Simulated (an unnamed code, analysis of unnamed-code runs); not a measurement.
# H centre (neutral interstitial F) in CaF2: hyperfine coupling against experiment

Subject: H centre (neutral interstitial F) in CaF2. Wanted: its hyperfine coupling, in one set-up (PBE0 on PBE structures, 96-site cell, PBE lattice, 420 eV, k: 2x2x2 shifted 0.5 0.5 0.5 then the zone centre alone). The model is a cell of 96 host atoms with 1 F put in. The isotropic coupling follows from the spin density at the nucleus, the nuclear g-factor and the total spin. Exact exchange opens the gap, stiffens bonds and lessens the self-interaction error, at many times the cost.

Measured beforehand: 19F on the interstitial side, contact part, printed as 230 G: 644.6 MHz, by EPR (spin resonance) (quoted in “Geometry and charge distribution of H centres in the fluorite structure”, 1981, S Parker, K S Song, C R A Catlow and A M Stoneham, quoting earlier work (1974)). 19F on the lattice side, contact part, printed as 221 G: 619.4 MHz, by EPR (spin resonance) (quoted in “Geometry and charge distribution of H centres in the fluorite structure”, 1981, S Parker, K S Song, C R A Catlow and A M Stoneham, quoting earlier work (1974)).

Calculated with the unnamed code; plane-wave PAW DFT, PBE; relaxation of all atoms of a defect supercell.

### Step 1. The starting structure

The cell holds 97 atoms: 32 Ca and 65 F. Its edges and angles: a = 11.021 Å, b = 11.021 Å, c = 11.021 Å, α = 90.0°, β = 90.0°, γ = 90.0°. It derives from CaF2 (space group Fm-3m). Nearest the centre at fractional (0.333, 0.333, 0.333): F97 at 0.81 Å, F12 at 1.16 Å, Ca27 at 2.25 Å, Ca16 at 2.25 Å, Ca50 at 2.25 Å, F6 at 2.38 Å, F7 at 2.38 Å, F8 at 2.38 Å.

The host's primitive cell comes from a first run (plane-wave PAW DFT, PBE; relaxation of the host's cell and atoms): vectors of 3.896, 3.896 and 3.896 Å. That is 13.94 Å³ an atom, 2.7 % over the diffraction cell's volume. The supercell is built on it.

### Step 2. Relaxation, charge 0

Every later number rests on the structure around the defect, so the atoms are relaxed at the host's lattice first.

relax/input.yaml reads:

```yaml
relax:
  f_tol: 0.02
  max_steps: 80
  escape_saddle: false
crystal:
  lattice:
    - [11.02087041, 0.0, 0.0]
    - [0.0, 11.02087041, 0.0]
    - [0.0, 0.0, 11.02087041]
  atoms:
    - { symbol: Ca, position: [0.0, 0.0, 0.0] }
    - { symbol: Ca, position: [0.0, 0.25, 0.25] }
    - { symbol: Ca, position: [0.25, 0.0, 0.25] }
    - { symbol: Ca, position: [0.25, 0.25, 0.0] }
    - { symbol: F, position: [0.125, 0.125, 0.125] }
    - { symbol: F, position: [0.125, 0.375, 0.375] }
    - { symbol: F, position: [0.375, 0.125, 0.375] }
    - { symbol: F, position: [0.375, 0.375, 0.125] }
    - { symbol: F, position: [0.125, 0.125, 0.375] }
    - { symbol: F, position: [0.125, 0.375, 0.125] }
    - { symbol: F, position: [0.375, 0.125, 0.125] }
    - { symbol: F, position: [0.393337935, 0.393337935, 0.393337935] }
[... 3 atom lines left out ...]
    - { symbol: Ca, position: [0.25, 0.25, 0.5] }
    - { symbol: F, position: [0.125, 0.125, 0.625] }
[... 2 atom lines left out ...]
    - { symbol: F, position: [0.375, 0.375, 0.625] }
[... 1 atom line left out ...]
    - { symbol: F, position: [0.125, 0.375, 0.625] }
    - { symbol: F, position: [0.375, 0.125, 0.625] }
    - { symbol: F, position: [0.375, 0.375, 0.875] }
[... 2 atom lines left out ...]
    - { symbol: Ca, position: [0.25, 0.5, 0.25] }
[... 1 atom line left out ...]
    - { symbol: F, position: [0.125, 0.625, 0.125] }
[... 1 atom line left out ...]
    - { symbol: F, position: [0.375, 0.625, 0.375] }
[... 1 atom line left out ...]
    - { symbol: F, position: [0.125, 0.625, 0.375] }
[... 1 atom line left out ...]
    - { symbol: F, position: [0.375, 0.625, 0.125] }
    - { symbol: F, position: [0.375, 0.875, 0.375] }
    - { symbol: Ca, position: [0.0, 0.5, 0.5] }
[... 1 atom line left out ...]
    - { symbol: Ca, position: [0.25, 0.5, 0.75] }
    - { symbol: Ca, position: [0.25, 0.75, 0.5] }
    - { symbol: F, position: [0.125, 0.625, 0.625] }
[... 5 atom lines left out ...]
    - { symbol: F, position: [0.375, 0.625, 0.625] }
[... 2 atom lines left out ...]
    - { symbol: Ca, position: [0.5, 0.25, 0.25] }
[... 2 atom lines left out ...]
    - { symbol: F, position: [0.625, 0.125, 0.125] }
    - { symbol: F, position: [0.625, 0.375, 0.375] }
[... 2 atom lines left out ...]
    - { symbol: F, position: [0.625, 0.125, 0.375] }
    - { symbol: F, position: [0.625, 0.375, 0.125] }
[... 1 atom line left out ...]
    - { symbol: F, position: [0.875, 0.375, 0.375] }
    - { symbol: Ca, position: [0.5, 0.0, 0.5] }
    - { symbol: Ca, position: [0.5, 0.25, 0.75] }
[... 1 atom line left out ...]
    - { symbol: Ca, position: [0.75, 0.25, 0.5] }
[... 5 atom lines left out ...]
    - { symbol: F, position: [0.625, 0.375, 0.625] }
[... 2 atom lines left out ...]
    - { symbol: Ca, position: [0.5, 0.5, 0.0] }
    - { symbol: Ca, position: [0.5, 0.75, 0.25] }
    - { symbol: Ca, position: [0.75, 0.5, 0.25] }
[... 1 atom line left out ...]
    - { symbol: F, position: [0.625, 0.625, 0.125] }
[... 3 atom lines left out ...]
    - { symbol: F, position: [0.625, 0.625, 0.375] }
[... 3 atom lines left out ...]
    - { symbol: Ca, position: [0.5, 0.5, 0.5] }
[... 11 atom lines left out ...]
    - { symbol: F, position: [0.290438, 0.290438, 0.290438] }
basis:
  ecutwfc: 420
  xc_grid: 2
hamiltonian:
  xc: pbe
kpoints:
  mp_grid: { grid: [2, 2, 2], shift: [0.5, 0.5, 0.5] }
magnetization:
  spin_polarized: true
  initial_magnetization: 1
  spin_locking: { lock_magnetization: hard }
scf:
  occupations: { method: fermi_dirac, width: 0.01 }
  max_iter: 120
output:
  forces: true
checkpoint:
  write: "../relax.run"
  compress: false
  write_wavefunctions: true
  write_every: 100000
```

On the command line:

```bash
$ dft run input.yaml --threads 4 --pin off --max-ram 7536MiB --backend cpu --events-out ev --progress --plain --runs-dir out
```

Numbers of over 12 decimals in the logs are rounded to 6 here.

Output:

```text
[... repeated set-up lines and file paths are left out, and long positions are rounded to six places ...]
Engine: dft, aarch64-unknown-linux-gnu
Pseudopotentials: kind: paw
Pseudopotential: Ca, paw, valence charge 10, recommended cutoff 420 eV (normal), Ca.paw
Pseudopotential: F, paw, valence charge 7, recommended cutoff 420 eV (normal), F.paw
Functional definition: PBE
  parameter kappa = 0.804
  parameter beta = 0.066725
  exchange = pbe_x(kappa = kappa, mu = beta*pi^2/3)
  correlation = pbe_c(beta = beta)
Crystal: 97 atoms, lattice volume = 1338.590 Å³
Basis set: ecut = 420 eV, 26145 PW (Γ), exchange–correlation on 150×150×150 points (8 copies of the dense FFT grid, shifted against one another)
Bands: 485, of which v1, the nominal top of the filled ones, is band 388 counted from 1 (387 counted from 0)
Symmetry: 6 space group operations
Space group: R3m (ITA 160), of the structure as read, at distance tolerance 1.1e-4 Å
Magnetic group: BNS 160.65 (UNI 1295), of the structure as read, at distance tolerance 1.1e-4 Å
k-points: 2 of 8 (time reversal used)
Non-local potential: Ca, projectors of the file, l = 0: 3, l = 1: 2, l = 2: 2
Non-local potential: F, projectors of the file, l = 0: 2, l = 1: 2, l = 2: 1
PAW form: soft (Blöchl's): semilocal exchange-correlation on the pseudo side does not see the compensation charge
PAW one-centre angular grid: Ca, 110 points (default); XC on 64 Gauss nodes
PAW one-centre angular grid: F, 110 points (default); XC on 64 Gauss nodes
Initial density: superposition of atomic densities (chi_scale 0.1, normalization cell, long waves kept (reshape's long-wave potential 0.35 eV rms))
Starting moments: Σ|m| = 1 μB on 97 of 97 sites
Initial wavefunctions: pseudopotential atomic-orbital guess
Functional: x = pbe(κ = 0.804, μ = 0.219515), c = pbe(β = 0.066725)
SCF iter   1: F=—  HF=-110977.586517 eV  |F-HF|=—  |Δ(HF+E_count)|=         —  Δρ=8.24e-2 (↑7.94e-2 ↓8.24e-2)  dr2=3.55e2  dr2_m=8.72e-1  M=1.000 μB ∫|m|=1.090 μB  β_m=0.30  ethr=3.10e-3  ⟨swp⟩=10.0  Hψ=10788  notcnv=0  defer=28
preconditioner: auto → Resta (q_TF=auto, 2.491 Å⁻¹)  ε∞=11.8  [insulator: Δε(μ)=0.471 eV  Ē_g=6.113 eV  σ=0.010 eV  W_gap=1.00  n_scr=364 (ndim 8)  ℏωp=20.1 eV  f_vac=0.000  D(μ)=0.00/eV (n_scr^D=0)  ε∞_Penn≈11.8]
spin=Collinear: Resta preconditioning applied to the charge; magnetization (m = ρ↑ − ρ↓) channel mixes plain (no charge-response kernel on spin).
SCF iter   2: F=—  HF=-110905.565414 eV  |F-HF|=—  |Δ(HF+E_count)|=    7.20e1  Δρ=3.23e-2 (↑3.01e-2 ↓3.23e-2)  dr2=7.39e1  dr2_m=7.35e-1  M=1.000 μB ∫|m|=1.091 μB  β_m=0.39  ethr=3.10e-3  ⟨swp⟩=4.0  Hψ=3966  notcnv=0  defer=330
SCF iter   3: F=—  HF=-110885.544819 eV  |F-HF|=—  |Δ(HF+E_count)|=    2.00e1  Δρ=1.64e-2 (↑1.49e-2 ↓1.64e-2)  dr2=2.22e1  dr2_m=2.35e-1  M=1.000 μB ∫|m|=1.084 μB  β_m=0.63  ethr=3.10e-3  ⟨swp⟩=5.0  Hψ=3838  notcnv=0  defer=372
SCF iter   4: F=—  HF=-110877.828651 eV  |F-HF|=—  |Δ(HF+E_count)|=    7.72e0  Δρ=1.65e-2 (↑7.31e-3 ↓1.65e-2)  dr2=5.21e0  dr2_m=4.57e-1  M=1.000 μB ∫|m|=1.106 μB  β_m=0.59  ethr=2.86e-3  ⟨swp⟩=5.0  Hψ=3509  notcnv=0  defer=372
SCF iter   5: F=—  HF=-110877.330779 eV  |F-HF|=—  |Δ(HF+E_count)|=   4.98e-1  Δρ=5.27e-3 (↑4.11e-3 ↓5.27e-3)  dr2=1.06e0  dr2_m=1.96e-2  M=1.000 μB ∫|m|=1.091 μB  β_m=0.67  ethr=6.72e-4  ⟨swp⟩=5.8  Hψ=3727  notcnv=0  defer=367
SCF iter   6: F=—  HF=-110877.491755 eV  |F-HF|=—  |Δ(HF+E_count)|=   1.61e-1  Δρ=2.07e-3 (↑2.07e-3 ↓2.06e-3)  dr2=3.03e-1  dr2_m=2.03e-4  M=1.000 μB ∫|m|=1.091 μB  β_m=0.66  ethr=1.37e-4  ⟨swp⟩=6.5  Hψ=3756  notcnv=0  defer=366
SCF iter   7: F=—  HF=-110877.570325 eV  |F-HF|=—  |Δ(HF+E_count)|=   7.86e-2  Δρ=1.02e-3 (↑7.40e-4 ↓1.02e-3)  dr2=6.63e-2  dr2_m=1.51e-3  M=1.000 μB ∫|m|=1.088 μB  β_m=0.83  ethr=3.90e-5  ⟨swp⟩=5.5  Hψ=3090  notcnv=0  defer=378
SCF iter   8: F=—  HF=-110877.643638 eV  |F-HF|=—  |Δ(HF+E_count)|=   7.33e-2  Δρ=5.26e-4 (↑3.97e-4 ↓5.26e-4)  dr2=1.36e-2  dr2_m=2.13e-4  M=1.000 μB ∫|m|=1.086 μB  β_m=0.85  ethr=8.55e-6  ⟨swp⟩=6.0  Hψ=3754  notcnv=0  defer=378
SCF iter   9: F=—  HF=-110877.649078 eV  |F-HF|=—  |Δ(HF+E_count)|=   5.44e-3  Δρ=2.79e-4 (↑2.36e-4 ↓2.79e-4)  dr2=4.93e-3  dr2_m=1.84e-5  M=1.000 μB ∫|m|=1.086 μB  β_m=0.79  ethr=1.76e-6  ⟨swp⟩=5.5  Hψ=3080  notcnv=0  defer=378
SCF iter  10: F=—  HF=-110877.644604 eV  |F-HF|=—  |Δ(HF+E_count)|=   4.47e-3  Δρ=1.35e-4 (↑8.67e-5 ↓1.35e-4)  dr2=1.55e-3  dr2_m=3.44e-5  M=1.000 μB ∫|m|=1.086 μB  β_m=0.90  ethr=6.36e-7  ⟨swp⟩=5.0  Hψ=3433  notcnv=0  defer=370
SCF iter  11: F=—  HF=-110877.644226 eV  |F-HF|=—  |Δ(HF+E_count)|=   3.78e-4  Δρ=5.55e-5 (↑4.82e-5 ↓5.55e-5)  dr2=3.64e-4  dr2_m=1.98e-6  M=1.000 μB ∫|m|=1.087 μB  β_m=0.93  ethr=2.00e-7  ⟨swp⟩=5.2  Hψ=3005  notcnv=0  defer=375
SCF iter  12: F=—  HF=-110877.644205 eV  |F-HF|=—  |Δ(HF+E_count)|=   2.14e-5  Δρ=6.85e-5 (↑5.62e-5 ↓6.85e-5)  dr2=1.43e-4  dr2_m=3.51e-6  M=1.000 μB ∫|m|=1.087 μB  β_m=0.80  ethr=4.70e-8  ⟨swp⟩=3.8  Hψ=3395  notcnv=0  defer=369
SCF iter  13: F=—  HF=-110877.644202 eV  |F-HF|=—  |Δ(HF+E_count)|=   2.96e-6  Δρ=1.81e-5 (↑1.43e-5 ↓1.81e-5)  dr2=1.86e-5  dr2_m=7.10e-7  M=1.000 μB ∫|m|=1.087 μB  β_m=0.90  ethr=1.85e-8  ⟨swp⟩=3.0  Hψ=3198  notcnv=0  defer=369
SCF iter  14: F=-110877.644230 eV  HF=-110877.644232 eV  |F-HF|=2.25e-6  |Δ(HF+E_count)|=   3.07e-5  Δρ=9.61e-6 (↑8.40e-6 ↓9.61e-6)  dr2=3.52e-6  dr2_m=4.92e-8  M=1.000 μB ∫|m|=1.087 μB  ethr=1.29e-9  ⟨swp⟩=3.0  Hψ=4606  notcnv=0
SCF 1 converged in 14 iterations: F = -110877.644230 eV  dr2 = 3.52e-6
  greatest PAW one-centre occupation: 0.995 electrons in one spin orbital (limit 2), on the Ca atom at site 84 (counted from 0), in its partial waves of l = 0
relax step   1: F+E_penalty+E_count = -110877.64423017 eV  Δ(F+E_penalty+E_count) = +0.000e0 eV  max|allowed force component| = 1.319e0 eV/Å  Δτ_max = 0.0000 Å  (14 SCF iters, dr2 threshold 1.00e-5 eV, accepted)
[... the SCF cycles and remarks between the steps are left out from here to the last step ...]
relax step   2: F+E_penalty+E_count = -110878.16161151 eV  Δ(F+E_penalty+E_count) = -5.174e-1 eV  max|allowed force component| = 6.749e-1 eV/Å  Δτ_max = 0.1816 Å  (8 SCF iters, dr2 threshold 1.00e-4 eV, accepted)
relax step   3: F+E_penalty+E_count = -110878.38684891 eV  Δ(F+E_penalty+E_count) = -2.252e-1 eV  max|allowed force component| = 4.018e-1 eV/Å  Δτ_max = 0.2000 Å  (8 SCF iters, dr2 threshold 2.85e-5 eV, accepted)
relax step   4: F+E_penalty+E_count = -110878.46401802 eV  Δ(F+E_penalty+E_count) = -7.717e-2 eV  max|allowed force component| = 1.272e-1 eV/Å  Δτ_max = 0.1815 Å  (8 SCF iters, dr2 threshold 4.23e-5 eV, accepted)
relax step   5: F+E_penalty+E_count = -110878.48391494 eV  Δ(F+E_penalty+E_count) = -1.990e-2 eV  max|allowed force component| = 3.795e-2 eV/Å  Δτ_max = 0.0628 Å  (8 SCF iters, dr2 threshold 1.62e-6 eV, accepted)
relax step   6: F+E_penalty+E_count = -110878.43786203 eV  Δ(F+E_penalty+E_count) = +4.605e-2 eV  max|allowed force component| = 2.316e-1 eV/Å  Δτ_max = 0.0987 Å  (10 SCF iters, rejected (line search))
SCF iter   1: F=—  HF=-110878.535079 eV  |F-HF|=—  |Δ(HF+E_count)|=         —  Δρ=2.93e-3 (↑1.83e-3 ↓2.93e-3)  dr2=1.91e-1  dr2_m=1.94e-2  M=1.000 μB ∫|m|=1.092 μB  β_m=0.30  ethr=1.84e-4  ⟨swp⟩=7.0  Hψ=6104  notcnv=0  defer=327
SCF iter   2: F=—  HF=-110878.507861 eV  |F-HF|=—  |Δ(HF+E_count)|=   2.72e-2  Δρ=1.86e-3 (↑1.21e-3 ↓1.86e-3)  dr2=7.07e-2  dr2_m=8.30e-3  M=1.000 μB ∫|m|=1.092 μB  β_m=0.51  ethr=2.46e-5  ⟨swp⟩=2.0  Hψ=3412  notcnv=0  defer=372
SCF iter   3: F=—  HF=-110878.496899 eV  |F-HF|=—  |Δ(HF+E_count)|=   1.10e-2  Δρ=8.41e-4 (↑3.55e-4 ↓8.41e-4)  dr2=1.26e-2  dr2_m=1.53e-3  M=1.000 μB ∫|m|=1.092 μB  β_m=0.47  ethr=9.12e-6  ⟨swp⟩=3.5  Hψ=3026  notcnv=0  defer=372
SCF iter   4: F=—  HF=-110878.495531 eV  |F-HF|=—  |Δ(HF+E_count)|=   1.37e-3  Δρ=2.74e-4 (↑1.60e-4 ↓2.74e-4)  dr2=1.28e-3  dr2_m=1.37e-4  M=1.000 μB ∫|m|=1.092 μB  β_m=0.52  ethr=1.63e-6  ⟨swp⟩=2.0  Hψ=3004  notcnv=0  defer=372
SCF iter   5: F=—  HF=-110878.495492 eV  |F-HF|=—  |Δ(HF+E_count)|=   3.88e-5  Δρ=1.39e-4 (↑7.13e-5 ↓1.39e-4)  dr2=3.69e-4  dr2_m=3.29e-5  M=1.000 μB ∫|m|=1.092 μB  β_m=0.49  ethr=1.66e-7  ⟨swp⟩=2.0  Hψ=2992  notcnv=0  defer=372
SCF iter   6: F=—  HF=-110878.495459 eV  |F-HF|=—  |Δ(HF+E_count)|=   3.23e-5  Δρ=4.04e-5 (↑2.78e-5 ↓4.04e-5)  dr2=3.22e-5  dr2_m=2.69e-6  M=1.000 μB ∫|m|=1.092 μB  β_m=0.58  ethr=4.76e-8  ⟨swp⟩=2.0  Hψ=2992  notcnv=0  defer=372
SCF iter   7: F=—  HF=-110878.491066 eV  |F-HF|=—  |Δ(HF+E_count)|=   4.39e-3  Δρ=2.46e-5 (↑1.37e-5 ↓2.46e-5)  dr2=1.29e-5  dr2_m=1.20e-6  M=1.000 μB ∫|m|=1.092 μB  β_m=0.61  ethr=4.16e-9  ⟨swp⟩=2.0  Hψ=3351  notcnv=0  defer=372
SCF iter   8: F=—  HF=-110878.491070 eV  |F-HF|=—  |Δ(HF+E_count)|=   4.13e-6  Δρ=5.87e-6 (↑4.39e-6 ↓5.87e-6)  dr2=6.64e-7  dr2_m=4.83e-8  M=1.000 μB ∫|m|=1.092 μB  β_m=0.64  ethr=1.67e-9  ⟨swp⟩=2.0  Hψ=2990  notcnv=0  defer=372
SCF iter   9: F=—  HF=-110878.491071 eV  |F-HF|=—  |Δ(HF+E_count)|=   2.05e-7  Δρ=2.04e-6 (↑1.84e-6 ↓2.04e-6)  dr2=1.23e-7  dr2_m=5.69e-9  M=1.000 μB ∫|m|=1.092 μB  β_m=0.74  ethr=8.57e-11  ⟨swp⟩=2.0  Hψ=2994  notcnv=0  defer=372
SCF iter  10: F=-110878.491071 eV  HF=-110878.491071 eV  |F-HF|=1.32e-9  |Δ(HF+E_count)|=   1.36e-7  Δρ=1.18e-6 (↑1.04e-6 ↓1.18e-6)  dr2=4.14e-8  dr2_m=9.59e-10  M=1.000 μB ∫|m|=1.092 μB  ethr=1.29e-11  ⟨swp⟩=3.0  Hψ=4928  notcnv=0
SCF 7 converged in 10 iterations: F = -110878.491071 eV  dr2 = 4.14e-8
relax step   7: F+E_penalty+E_count = -110878.49107069 eV  Δ(F+E_penalty+E_count) = -7.156e-3 eV  max|allowed force component| = 1.643e-2 eV/Å  Δτ_max = 0.0423 Å  (10 SCF iters, accepted)
NSCF: frozen V_eff on 2 k-points
the band table was solved once a step of the walk had ended and its energy, with any forces and stress, was formed, with the checks that follow a solve (7676 applications of the Hamiltonian). They found nothing against the state; [...]
SCF converged after 10 iterations
Stability checked in part: among states of this total moment the steps that led to this state did not find it unstable. No probe was made; neither looks for a lower state of another moment (fixed_total_moment; see scf.lower_state_search)
Magnetization: 1.0000 μB (388.0000 up, 387.0000 down)
Absolute magnetization: 1.0941 μB (∫|ρ↑−ρ↓|, with the PAW one-centre terms)
Spin contamination: 0.0020 ħ² per cell (⟨S²⟩ above its minimum at these occupations)
Per-site moments (μB) at R_I (Å): [(0.00051977, 0.978892), (-0.000439513, 0.975176), (-0.000439513, 0.975176), [... 94 left out ...]
Free energy (F): -110878.491071 eV
Harris-Foulkes:  -110878.491071 eV  (|F-HF|=1.32e-9)
Internal energy: -110878.491071 eV  (E = F + TS)
E sigma→0 (E₀):  -110878.491071 eV
Fermi energy:    3.377213 (↑ 6.871762, ↓ 3.377198) eV
--- Per-component energies (eV) ---
  E_band       = -6164.588351
  E_kinetic    = 22384.142749
  E_local      = -58333.252085  (includes V_loc(G=0)·N_el)
  E_nonlocal   = 6795.125721
  E_hartree    = 20777.904688
  E_xc         = -9641.127147
  E_vxc        = -12206.434913  (∫ρ·V_xc dr)
  E_paw        = -40502.536809  (= ΣΔE_a)
  E_vpaw       = -6360.114671  (= ΣTr[D̂ρ^β])
  E_aug_tail   = 0.132925  (compensation charges beyond the density's cutoff)
  E_ewald      = -52358.881112
  E_smearing   = -0.000000  (= −TS)
  E_closure    = -0.000000  (closes the sum)
  Σ components = -110878.491071   (vs F -110878.491071, Δ=0.00e0)
--- Forces (eV/Å), atoms counted from 1 ---
  atom   1  Ca    -0.01082687    -0.01082687    -0.01082687
  atom   2  Ca    -0.00749413     0.00469737     0.00469737
  [... 3 atoms left out ...]
  atom   6  F      0.00026965    -0.00347663    -0.00347663
  atom   7  F     -0.00347663     0.00026965    -0.00347663
  atom   8  F     -0.00347663    -0.00347663     0.00026965
  [... 1 atom left out ...]
  atom  10  F     -0.00047325    -0.00214994    -0.00047325
  [... 1 atom left out ...]
  atom  12  F      0.01523951     0.01523951     0.01523951
  [... 3 atoms left out ...]
  atom  16  Ca     0.00360002     0.00360002     0.00257918
  [... 10 atoms left out ...]
  atom  27  Ca     0.00360002     0.00257918     0.00360002
  [... 22 atoms left out ...]
  atom  50  Ca     0.00257918     0.00360002     0.00360002
  [... 34 atoms left out ...]
  atom  85  Ca    -0.00498105    -0.00498105    -0.00498105
  [... 11 atoms left out ...]
  atom  97  F     -0.01417853    -0.01417853    -0.01417853
  max |Σ_I F_I| component: 2.51e-5 eV/Å
--- Band table (eV) ---
  k-point 0 ↑: bands = ["-33.1319", "-33.1251", "-33.1251", "-33.0806", [... 477 left out ...] "13.0586", "13.0646", "13.0646", "13.1343"]
  k-point 1 ↑: bands = ["-33.1319", "-33.1251", "-33.1251", "-33.0806", [... 477 left out ...] "13.0369", "13.0512", "13.0620", "13.1247"]
  [... further k-points left out ...]
--- Relaxed structure (7 steps of the walk, 6 accepted, 0 SCFs on fresh bases) ---
  F+E_penalty+E_count = -110878.49107069 eV   max|allowed force component| = 1.643e-2 eV/Å
  atoms:
    - { symbol: Ca, position: [0.001021, 0.001021, 0.001021] }
    - { symbol: Ca, position: [0.001729, 0.253350, 0.253350] }
    [... 3 atoms left out ...]
    - { symbol: F, position: [0.113939, 0.382622, 0.382622] }
    - { symbol: F, position: [0.382622, 0.113939, 0.382622] }
    - { symbol: F, position: [0.382622, 0.382622, 0.113939] }
    [... 1 atom left out ...]
    - { symbol: F, position: [0.119955, 0.381782, 0.119955] }
    [... 1 atom left out ...]
    - { symbol: F, position: [0.370236, 0.370236, 0.370236] }
    [... 3 atoms left out ...]
    - { symbol: Ca, position: [0.245323, 0.245323, 0.499563] }
    [... 10 atoms left out ...]
    - { symbol: Ca, position: [0.245323, 0.499563, 0.245323] }
    [... 22 atoms left out ...]
    - { symbol: Ca, position: [0.499563, 0.245323, 0.245323] }
    [... 34 atoms left out ...]
    - { symbol: Ca, position: [0.504297, 0.504297, 0.504297] }
    [... 11 atoms left out ...]
    - { symbol: F, position: [0.261147, 0.261147, 0.261147] }
```

It took 24 min on 4 threads of Arm Neoverse V2, shared host; peak memory 5.5 GiB.

(Part 1 of 2 ends here.)

[Logs are printed without paths, hosts, clocks, repeated set-up lines and the standing remarks that a program may print on its own settings, such as how far it seeks lower states.]

[Hosts, paths, dates, database ids (printed as entryN), source tags and the programs' standing remarks are cut or masked in the printed files.]

[For some hosts the program warned that the k-mesh of the response run may be too coarse for force constants and the static dielectric constant; such warnings are not shown here.]
